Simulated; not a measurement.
# EuAsPt: parallel and opposed starts, part 2 of 2

Does EuAsPt prefer parallel or opposed moments?

Plane-wave spin-polarised DFT; first run at PBEsol with U = 6 eV on Eu f; each input names its own settings.

So far. Step 2 (Start 1: ferro ++): The run ends ferromagnetic, with moments up to 6.89 μB. Step 5 (Order 4, typed as antiferro +−): The run ends antiferromagnetic, with moments up to 6.89 μB, 0.0504 meV an atom above the first run in free energy.

### Step 6. Run 5 (antiferro q=(0,1/2,0) +−−+)

Level of this step: PBEsol with U = 6 eV on Eu f; plane-wave spin-polarised DFT, collinear, default PAW files, self-consistent single point.

This order needs a doubled cell of 12 atoms.

Contents of input.yaml:

```yaml
crystal:
  lattice:
    - [-2.1158131556, 2.1158131556, 7.4732050028]
    - [4.2316263112, -4.2316263112, 14.9464100056]
    - [2.1158131556, 2.1158131556, -7.4732050028]
  atoms:
    - { symbol: Eu, position: [0.74953758, 0.37476879, 0.0], spin: 7.0 }
    - { symbol: Eu, position: [0.74953758, 0.87476879, 0.0], spin: -7.0 }
    - { symbol: Eu, position: [0.49953758, 0.49976879, 0.5], spin: -7.0 }
    - { symbol: Eu, position: [0.49953758, 0.99976879, 0.5], spin: 7.0 }
    - { symbol: As, position: [0.33150603, 0.165753015, 0.0] }
    - { symbol: As, position: [0.33150603, 0.665753015, 0.0] }
    - { symbol: As, position: [0.08150603, 0.290753015, 0.5] }
    - { symbol: As, position: [0.08150603, 0.790753015, 0.5] }
    - { symbol: Pt, position: [0.91603045, 0.208015225, 0.5] }
    - { symbol: Pt, position: [0.91603045, 0.708015225, 0.5] }
    - { symbol: Pt, position: [0.16603045, 0.083015225, 0.0] }
    - { symbol: Pt, position: [0.16603045, 0.583015225, 0.0] }
magnetization:
  spin_polarized: true
kpoints:
  mp_grid: { grid: [12, 6, 12] }
hamiltonian:
  xc: pbesol
  hubbard: { sites: [{ species: Eu, l: f, u_eff: 6.0 }] }
scf:
  occupations: { method: fermi_dirac, width: 0.1 }
  lower_state_search: "off"
checkpoint:
  write: ground.run
  compress: false
  write_wavefunctions: false
  write_every: 100000
```

Started as:

```
$ dft run input.yaml --threads 4 --pin off --max-ram 8192MiB --backend cpu --events-out ev --progress --plain --runs-dir out
```

Numbers of over 12 decimals in the logs are rounded to 6 here.

Log:

```text
basis.fft_grid_basis auto: the FFT boxes are laid along the combinations [[1, 0, 1], [0, 1, 2], [0, 0, 1]] of the cell's own vectors, 4.232, 8.463 and 8.050 Å long. The dense box has 30×60×54 points. Along the cell's own vectors, as sized, it would have 54×108×54, 3.24 times as many. Of the 2 symmetry operations that the crystal satisfies within crystal.symmetry.tolerance (time reversal apart; of a slab, those that k [...]
[...]
with nothing else changed it takes a maximum of at least 8.43 GiB, with nothing to spare, and 9.28 GiB leaves up to a tenth: --max-ram 9.28GiB where that set the maximum, else more of the term that did, and with no share typed, where 9.28 GiB is over 0.88 of the host's memory or its container's limit, a share of 0.88 or more that holds the maximum too (--max-ram-frac F), where one does; The budget is ten elevenths of [...]
```

Elapsed: 20 s, on 4 threads of Arm Neoverse N1, shared host; peak memory 3.1 GiB.

The input was rejected at the start.

The program's message: “Error: memory limit exceeded: the `cold-start seed` phase needs 8.43 GiB against the run's memory maximum of 8.00 GiB; largest carriers: wavefunctions 5.17 GiB, hubbard atomic tables 2.72 GiB, unmodel …”

The program's reason: memory limit exceeded: the `cold-start seed` phase needs 8.43 GiB against the run's memory maximum of 8.00 GiB.

### Step 7. Run 6 (antiferro q=(1/2,1/2,1/2) +−+−)

The cell is doubled to 12 atoms to hold this order.

input.yaml, the sections that differ from step 6:

```yaml
crystal:
  lattice:
    - [-4.2316263112, 4.2316263112, 14.9464100056]
    - [0.0, 0.0, 14.9464100056]
    - [0.0, 4.2316263112, 0.0]
  atoms:
    - { symbol: Eu, position: [0.0, 0.74953758, 0.0], spin: 7.0 }
    - { symbol: Eu, position: [0.5, 0.74953758, 0.0], spin: -7.0 }
    - { symbol: Eu, position: [0.5, 0.99953758, 0.5], spin: 7.0 }
    - { symbol: Eu, position: [0.0, 0.99953758, 0.5], spin: -7.0 }
    - { symbol: As, position: [0.0, 0.33150603, 0.0] }
    - { symbol: As, position: [0.5, 0.33150603, 0.0] }
    - { symbol: As, position: [0.5, 0.58150603, 0.5] }
    - { symbol: As, position: [0.0, 0.58150603, 0.5] }
    - { symbol: Pt, position: [0.0, 0.41603045, 0.5] }
    - { symbol: Pt, position: [0.5, 0.41603045, 0.5] }
    - { symbol: Pt, position: [0.0, 0.16603045, 0.0] }
    - { symbol: Pt, position: [0.5, 0.16603045, 0.0] }
kpoints:
  mp_grid: { grid: [6, 12, 12] }
# magnetization, hamiltonian, scf, checkpoint: as in step 6
```

Log:

```text
basis.fft_grid_basis auto: the FFT boxes are laid along the combinations [[1, -1, -1], [0, 1, 0], [0, 0, 1]] of the cell's own vectors, 4.232, 14.946 and 4.232 Å long. The dense box has 30×100×30 points. Along the cell's own vectors, as sized, it would have 108×100×30, 3.60 times as many. basis.fft_grid_basis: typed keeps the cell's own vectors: state it where this run's energies or levels are differenced outside the engine with another run's, or held beside a run that keeps those vectors.
[...]
SCF iter  12: F=—  HF=-103456.624010 eV  |F-HF|=—  |Δ(HF+E_count)|=   1.54e-5  Δρ=3.03e-5 (↑3.03e-5 ↓3.03e-5)  dr2=1.63e-5  dr2_m=3.35e-7  M=0.000 μB ∫|m|=28.478 μB  β_m=0.91  ethr=5.14e-8  ⟨swp⟩=2.0  Hψ=35375  notcnv=0  defer=4201
SCF iter  13: F=—  HF=-103456.623575 eV  |F-HF|=—  |Δ(HF+E_count)|=   4.35e-4  Δρ=2.76e-5 (↑2.76e-5 ↓2.76e-5)  dr2=8.24e-6  dr2_m=6.84e-7  M=0.000 μB ∫|m|=28.479 μB  β_m=0.79  ethr=8.13e-9  ⟨swp⟩=2.0  Hψ=34993  notcnv=0  defer=4201
SCF iter  14: F=—  HF=-103456.623573 eV  |F-HF|=—  |Δ(HF+E_count)|=   1.89e-6  Δρ=1.07e-5 (↑1.07e-5 ↓1.07e-5)  dr2=2.05e-6  dr2_m=6.76e-8  M=0.000 μB ∫|m|=28.479 μB  β_m=0.66  ethr=4.12e-9  ⟨swp⟩=2.0  Hψ=33986  notcnv=0  defer=4201
```

The job ended after 8.9 min (4 threads; peak memory 7 GiB).

Residual by cycle:

cycle, log10 residual and a bar from the least value:
```
        1        1.5 ##############################
        2        0.7 ###########################
        3       -0.1 #######################
        5       -1.3 ###################
        6       -1.6 #################
        7       -1.4 ##################
        8       -2.7 ############
        9       -0.9 ####################
       10       -3.6 #########
       12       -4.8 ####
       13       -5.1 ###
       14       -5.7
```

The run was cut off at its time limit.

After 14 cycles the residual stands at 2.0e-6.

### Step 8. Energies of the orders

Lowest of the starts tried; no proof of the ground state. Ranking, by row:

```tsv
typed order	final state	order kept	energy over the lowest (meV an atom)	energy (meV a magnetic atom)	largest moment (μB)	net moment (μB a cell)	atoms
ferro ++	ferromagnetic	yes	0	0	6.889	13.97	6
antiferro +-	antiferromagnetic	yes	0.05	0.151	6.892	0	6
```

### Step 9. What came out

```json
{
  "lowest state found": "ferromagnetic (typed ferro ++)",
  "largest site moment in that state": "6.89 μB",
  "net moment a cell in that state": "14.0 μB",
  "next state": "antiferromagnetic, 0.151 meV a magnetic atom higher"
}
```

Of the runs that finished, the ferromagnetic state from the start «ferro ++» lies lowest, with moments up to 6.89 μB, 0.15 meV a magnetic atom below the next, an antiferromagnetic state. The two lowest states lie so close that the mesh, the functional or spin–orbit coupling could swap them. The moments on Eu change by no more than 1 % between the orders, so they keep their size. Not in the ranking, since the run did not finish: «antiferro q=(0,1/2,0) +−+−», «antiferro q=(0,0,1/2) +−+−», «antiferro q=(0,1/2,0) +−−+» and «antiferro q=(1/2,1/2,1/2) +−+−». These are free energies at a smearing of 0.1 eV; extrapolated to zero width the step to the next state is 0.0842 meV a magnetic atom.

**Limits.** Only free energies at a smearing of 0.1 eV are compared; with states at the Fermi level the differences shift at zero width. Only 2 distinct collinear end states were compared; further patterns, canted and longer-period orders are not in the ranking. Computed site moments are spin alone, and a bulk measurement is set against the net moment of the parallel state; measured ones hold the orbital part as well. The cell is a computed entry of a database, at its computed volume; whether it is the phase that this substance takes at low temperature was not checked, so the results belong to this structure alone. The program's own search for lower states was off in the run that this rests on. The 4f shell is half filled, so it carries no orbital moment to first order.

Calculation against experiment:

| quantity | measured | PBEsol with U = 6 eV on Eu f |
| --- | --- | --- |
| moment (net of the parallel state, a Eu) (μB) | 7 | 6.99 (-0.2 %) |

Measured values from arxiv:2111.03879 (2021).

How well it matches: The moment is off by -0.2 %. No cell relaxation is part of this session.

[Logs and program files are shortened in this print: banners, set-up blocks, solver, clock and traceback lines can be left out without a mark of their own.]

[Logs are printed without paths, hosts, clocks, repeated set-up lines and the standing remarks that a program may print on its own settings, such as how far it seeks lower states.]

[Hosts, paths, dates, database ids (printed as entryN), source tags and the programs' standing remarks are cut or masked in the printed files.]

[Where a cell is said to come from a database of computed structures, the database is the Materials Project.]
